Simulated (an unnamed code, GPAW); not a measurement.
## Energy-loss spectra of BaPb2N2 (model structure) at finite momentum

What would EELS show for BaPb2N2 (model structure) at finite q? The cell was made here by substitution or stacking, whether or not such a phase is known. The cell is first relaxed with the unnamed code.

Program: GPAW 26.7.0. Level of theory: DFT, revPBE, plane-wave PAW (GPAW data sets), scalar-relativistic, RPA, finite momentum transfer. Results are calculated unless marked as measured.

### Step 1. Set-up

The cell holds 5 atoms: 2 Pb, 1 Ba and 2 N. Its edges and angles: a = 3.685 Å, b = 3.685 Å, c = 35.747 Å, α = 90.0°, β = 90.0°, γ = 120.0°. All Sr replaced by Ba in a single layer of SrPb2N2. Vacuum lies along c. The height across the vacuum is the one that the program set for its solve, not the one typed.

As a file:

```
Pb Ba N
1.0
     3.68495    0.00000    0.00000
    -1.84247    3.19126    0.00000
     0.00000    0.00000   35.74710
Pb Ba N
2 1 2
Direct
  0.00000 0.00000 0.22147
  0.33333 0.66667 0.38858
  0.66667 0.33333 0.30502
  0.00000 0.00000 0.35206
  0.33333 0.66667 0.25799
```

### Step 2. Relaxation

The structure was built or cut out here, so it is relaxed before any spectrum is computed.

This step: DFT, revPBE, plane-wave PAW, default files, scalar-relativistic, relaxation (unnamed code).

Contents of input.yaml:

```yaml
crystal:
  lattice:
    - [3.6849457602, 5.8e-09, 0.0]
    - [-1.8424728851, 3.191256637, 0.0]
    - [0.0, 0.0, 21.80736046]
  atoms:
    - { symbol: Pb, position: [0.0, 0.0, 0.36303825] }
    - { symbol: Pb, position: [0.3333333333, 0.6666666667, 0.63696175] }
    - { symbol: Ba, position: [0.6666666667, 0.3333333333, 0.5] }
    - { symbol: "N", position: [0.0, 0.0, 0.57709812] }
    - { symbol: "N", position: [0.3333333333, 0.6666666667, 0.42290188] }
  periodic: [true, true, false]
kpoints:
  mp_grid: { grid: [7, 7, 1] }
scf:
  occupations: { method: fermi_dirac, width: 0.05 }
hamiltonian:
  xc: revpbe
output:
  forces: true
  stress: true
relax:
  f_tol: 0.02
  max_steps: 50
  cell: {}
```

Started as:

```sh
$ dft run input.yaml --threads 1 --pin off --max-ram 4096MiB --backend cpu --events-out ev --progress --plain --runs-dir out
```

Numbers of over 12 decimals in the logs are rounded to 6 here.

The program printed:

```text
[...]
cell:  # Å, volume = 429.5507 Å³
    - [3.724959, 5.849587420304871e-9, 0]
    - [-1.862480, 3.225909, 0]
    - [0, 0, 35.747097]
  atoms:
    - { symbol: Pb, position: [-3.515706244635558e-17, -1.2582527614174047e-17, 0.219385] }
    - { symbol: Pb, position: [0.333333, 0.666667, 0.390660] }
    - { symbol: Ba, position: [0.666667, 0.333333, 0.305023] }
    - { symbol: N, position: [-3.515706244635558e-17, -1.2582527614174045e-17, 0.355365] }
    - { symbol: N, position: [0.333333, 0.666667, 0.254681] }
[key lines of the parts left out:]
SCF converged after 8 iterations
Free energy (F): -30561.135527 eV
Fermi energy:    -3.620945 eV
P = ½ c Tr σ = 0.0437 N/m
```

Run time: 50 s. Hardware: 1 thread of Arm Neoverse V1, shared host; peak memory 0.57 GiB.

With the open boundary the program solves in a cell lengthened to 35.7 Å along the normal; volumes below are of that cell.

The steps of the relaxation:

```tsv
step	energy less that of the first step (eV)	largest force component (eV/Å)	volume (Å³)
1	0.0000	0.6988	420.37
2	-0.0637	0.5368	429.86
3	-0.0902	0.2290	426.43
4	-0.0938	0.0847	432.07
5	-0.0984	0.0053	429.55
6*	-0.1010	0.0057	429.55
```

Relaxation steps marked * repeat the geometry before them on a plane-wave basis chosen anew for their cell, so energy and pressure can jump there.

The run keeps the 12 symmetry operations that it works with, so distortions that break them were not tested.

```tsv
cell as run	before	after	change
a (Å)	3.685	3.725	+1.1 %
b (Å)	3.685	3.725	+1.1 %
```

The atoms that moved most (Å, along periodic axes as changes of fractional coordinates times the final cell, across vacuum about the mean position):

```tsv
atom	dx	dy	dz	length
N5	0.000	0.000	-0.118	0.118
N4	0.000	0.000	0.118	0.118
Pb2	0.000	0.000	0.075	0.075
Pb1	0.000	0.000	-0.075	0.075
```

The relaxed structure:

```xyz
5
Lattice="3.7250 0.0000 0.0000 -1.8625 3.2259 0.0000 0.0000 0.0000 35.7471" Properties=species:S:1:pos:R:3
Pb    0.0000    0.0000    7.8424
Pb    0.0000    2.1506   13.9650
Ba    1.8625    1.0753   10.9037
N     0.0000    0.0000   12.7033
N     0.0000    2.1506    9.1041
```

The relaxation ends with a largest force component of 0.0057 eV/Å.

### Step 3. Ground state

First the ground state: is it a metal or has it a gap?

This step: DFT, revPBE, plane-wave PAW (GPAW data sets), scalar-relativistic, ground state (GPAW 26.7.0).

The cell differs from the one that the last finished run ended in (c 35.747 → 21.807 Å).

Contents of gs.py:

```python
from ase import Atoms
from ase.dft.bandgap import bandgap
from gpaw import GPAW, PW, FermiDirac

atoms = Atoms(['Pb', 'Pb', 'Ba', 'N', 'N'],
              cell=[[3.724959079282, 0.000000005816, 0.000000000000],
                    [-1.862479544677, 3.225909187808, 0.000000000000],
                    [0.000000000000, 0.000000000000, 21.807360460000]],
              scaled_positions=[[1.000000000000, 1.000000000000, 0.359621022400],
                                [0.333333333333, 0.666666666667, 0.640378977600],
                                [0.666666666667, 0.333333333333, 0.500000000000],
                                [1.000000000000, 1.000000000000, 0.582522054400],
                                [0.333333333333, 0.666666666667, 0.417477945600]],
              pbc=[True, True, False])
atoms.calc = GPAW(mode=PW(450), xc='revPBE', kpts={'size': (7, 7, 1), 'gamma': True},
                  occupations=FermiDirac(0.05), maxiter=150, txt='gs.txt')
print('energy (eV)', atoms.get_potential_energy())
print('Fermi level (eV)', atoms.calc.get_fermi_level())
print('valence electrons', atoms.calc.get_number_of_electrons())
print('gap (eV)', bandgap(atoms.calc, output=None)[0])
print('direct gap (eV)', bandgap(atoms.calc, direct=True, output=None)[0])
atoms.calc.write('gs.gpw')
```

Started as:

```sh
$ OMP_NUM_THREADS=1 python gs.py
```

The program printed:

```text
__  _  _
 | _ |_)|_||  |
 |__||  | ||/\| - 26.7.0

Versions:
  Python: 3.12.14
  ASE:    3.29.0
  Numpy:  2.5.5
  Scipy:  1.18.1
  Libxc:  7.0.0

Input parameters:
  mode=PW(ecut=450.000000),
  kpts=MonkhorstPack(size=(7, 7, 1), gamma=True),
  maxiter=150,
  occupations=Occupations(name='fermi-dirac', width=0.05, fixmagmom=False),
  xc=XC(name='revPBE')

Diagonalizing LCAO Hamiltonian
Converting LCAO to pw mode

[...]
|         17 |        -6.161 |     2.000 |
[...]
|         29 |         5.493 |     0.000 |
|         30 |         5.493 |     0.000 |

Gap: 1.077 eV
Transition (v -> c):
  (s=0, k=0, n=23, [0.00, 0.00, 0.00]) -> (s=0, k=0, n=24, [0.00, 0.00, 0.00])
No difference between direct/indirect transitions
vacuum-level: 4.897  # V

--- standard output ---
energy (eV) -22.664437
Fermi level (eV) 1.207750
valence electrons 48.0
gap (eV) 1.076662
direct gap (eV) 1.076662
[key lines of the parts left out:]
Converged in 13 steps
Free energy:     -22.664437
dipole moment: (38.278128, -22.099880, 0.000073)  # |e|*Ang
```

This step gave:

* energy: -22.66 eV
* Fermi energy: 1.208 eV
* gap on the k-mesh: 1.077 eV
* direct gap on the mesh: 1.077 eV
* electrons: 48

There is a gap, 1.08 eV on this mesh (points off the mesh can give less).

### Step 4. Bands for the response

The response needs many more empty bands than the density does.

This step: DFT, revPBE, plane-wave PAW (GPAW data sets), scalar-relativistic, bands at fixed density (GPAW 26.7.0).

Contents of nscf.py:

```python
from ase.dft.bandgap import bandgap
from gpaw import GPAW, FermiDirac

calc = GPAW('gs.gpw').fixed_density(kpts={'size': (14, 14, 1), 'gamma': True}, nbands=79, convergence={'bands': 73},
                                    occupations=FermiDirac(0.001), txt='nscf.txt')
print('gap (eV)', bandgap(calc, output=None)[0])
print('direct gap (eV)', bandgap(calc, direct=True, output=None)[0])
print('top band over the Fermi level (eV)', min(calc.get_eigenvalues(kpt=k)[72] for k in range(len(calc.get_ibz_k_points()))) - calc.get_fermi_level())
calc.write('full.gpw', mode='all')
```

Started as:

```sh
$ OMP_NUM_THREADS=1 python nscf.py
```

The program printed:

```text
Diagonalizing LCAO Hamiltonian
Converting LCAO to pw mode
convergence criteria:
- Maximum integral of absolute [eigenst]ate change: 4e-08 eV^2 / valence electron
maximum number of iterations: 150

SCF iterations
|iter     |      energy | eigst |  dens |
|iter:   1||             | +3.38 |       |
|iter:   2||             | +2.17 |       |
|iter:   3||             | +1.46 |       |
[...]
|iter:  24||             | -6.80 |       |
|iter:  25||             | -7.11 |       |
|iter:  26||             | -7.41c|       |
SCF steps: 26
  __  _  _
 | _ |_)|_||  |
 |__||  | ||/\| - 26.7.0

Versions:
  Python: 3.12.14
  ASE:    3.29.0
  Numpy:  2.5.5
  Scipy:  1.18.1
  Libxc:  7.0.0

Input parameters:
  mode=PW(ecut=450.000000),
  convergence={'bands': 73},
  gpts=array([ 20,  20, 108]),
  kpts=MonkhorstPack(size=(14, 14, 1), gamma=True),
  maxiter=150,
  nbands=79,
  occupations=Occupations(name='fermi-dirac', width=0.001, fixmagmom=False),
  parallel={},
  xc=XC(name='revPBE')

--- standard output ---
gap (eV) 1.076230
direct gap (eV) 1.076662
top band over the Fermi level (eV) 17.538961
```

Numbers from this step:

- gap on the k-mesh: 1.076 eV

### Step 5. Loss at finite momentum

At finite momentum transfer the loss function −Im 1/ε shows plasmons and single-particle transitions.

This step: DFT, revPBE, plane-wave PAW (GPAW data sets), scalar-relativistic, RPA, finite momentum transfer (GPAW 26.7.0).

Contents of eels.py:

```python
import numpy as np
from gpaw.response.df import DielectricFunction

df = DielectricFunction('full.gpw', frequencies={'type': 'nonlinear', 'domega0': 0.03, 'omega2': 8},
                        ecut=50,
                        eta=0.2,
                        nbands=73,
                        truncation='2D',
                        txt='df.txt')
for i, q_c in enumerate([[0.0714285714, 0.0714285714, 0.0000000000], [0.2142857143, 0.2142857143, 0.0000000000], [0.3571428571, 0.3571428571, 0.0000000000], [0.5000000000, 0.5000000000, 0.0000000000]]):
    df.get_eels_spectrum(xc='RPA', q_c=np.array(q_c), filename=f'eels_{i}.csv')
```

Started as:

```sh
$ OMP_NUM_THREADS=1 python eels.py
```

The program printed:

```text
Using integrator: PointIntegrator
NonLinearFrequencyDescriptor(from 0.000 to 45.857 eV, 454 points)
Nonperiodic BCs:  [False False  True]
Using integrator: PointIntegrator
NonLinearFrequencyDescriptor(from 0.000 to 45.857 eV, 454 points)
Nonperiodic BCs:  [False False  True]

Calculating chi0 body with:
    Ground state adapter containing:
    Number of spins: 1
    Number of kpoints: 196
    Number of irreducible kpoints: 24
    Number of completely occupied states: 24
    Number of partially occupied states: 24

    Linear response parametrization:
    q_c: [0.0714285714, 0.0714285714, 0.0]
    Number of frequency points: 454
    Planewave cutoff: 50.0
    Number of bands: 73
    Number of planewaves: 205
    Broadening (eta): 0.2

Integrating chi0 body.

Symmetries of q_c:
    Direct symmetries (Uq -> q): 1
    Indirect symmetries (TUq -> q): 1
In total 2 allowed symmetries.

105 groups of equivalent kpoints. 46.428571% reduction.

Integral kind: spectral function
```

This step gave:

| Quantity | Value |
| --- | --- |
| centre of weight of the strongest loss peak in the window | 10.07 eV |

The loss function −Im 1/ε(q,E) has structure finer than the step of the table below, so its rows give means over 1 eV, whole bins alone (the curve runs from 0 to 17.5 eV). Peaks (eV: height): q = 0.24 Å⁻¹ 8.3: 0.814, 10.1: 0.922; q = 0.72 Å⁻¹ 11.4: 0.322, 14.1: 0.401; q = 1.20 Å⁻¹ 13.8: 0.269; q = 1.69 Å⁻¹ 9.7: 0.0876, 13.7: 0.173.

The momentum lies along (0.50, 0.87, 0.00); shown as far as the bands summed reach, 17 eV; for a sheet the height is as the program scales it; sum at mesh points, not converged in k. The loss function −Im 1/ε(q,E) by energy loss; means over each step:

```tsv
energy loss (eV)	q = 0.24 Å⁻¹	q = 0.72 Å⁻¹	q = 1.20 Å⁻¹	q = 1.69 Å⁻¹
1	0.00592	0.00255	0.00156	8.2e-4
2	0.0312	0.0125	0.00814	0.00413
3	0.0808	0.0421	0.0305	0.0141
4	0.141	0.0707	0.0479	0.0266
5	0.238	0.115	0.0679	0.0398
6	0.271	0.162	0.0853	0.0495
7	0.411	0.192	0.0979	0.0474
8	0.698	0.212	0.0973	0.0391
9	0.758	0.236	0.115	0.0589
10	0.846	0.270	0.137	0.0746
11	0.760	0.302	0.143	0.0780
12	0.586	0.308	0.161	0.0919
13	0.487	0.284	0.200	0.144
14	0.520	0.377	0.243	0.138
15	0.450	0.366	0.202	0.118
16	0.451	0.361	0.230	0.143
```

### Step 6. What came out

```json
{"centre of weight of the strongest loss peak in the window (loss at finite momentum, q = 0.24 per Å)": "10.1 eV"}
```

**Reading.** At q = 0.24 Å⁻¹ the loss function has distinct maxima near 8.3 eV, 10.1 eV and 13.7 eV. Heights and fine structure depend on the k-mesh and the broadening typed. Spin-orbit coupling is left out although heavy atoms are present. The window ends at 17 eV, and stronger loss can lie above it. Excitons are missing, and the revPBE gap shifts the onset of loss. Besides steps told in other documents, this task had 1 step that the program refused or didn't finish; those not told in a step above aren't shown.

[Machine, clock and banner lines and Python warnings are left out of the logs.]

[Logs are printed without paths, hosts, clocks, repeated set-up lines and the standing remarks that a program may print on its own settings, such as how far it seeks lower states.]

[Hosts, paths, dates, database ids (printed as entryN), source tags and the programs' standing remarks are cut or masked in the printed files.]
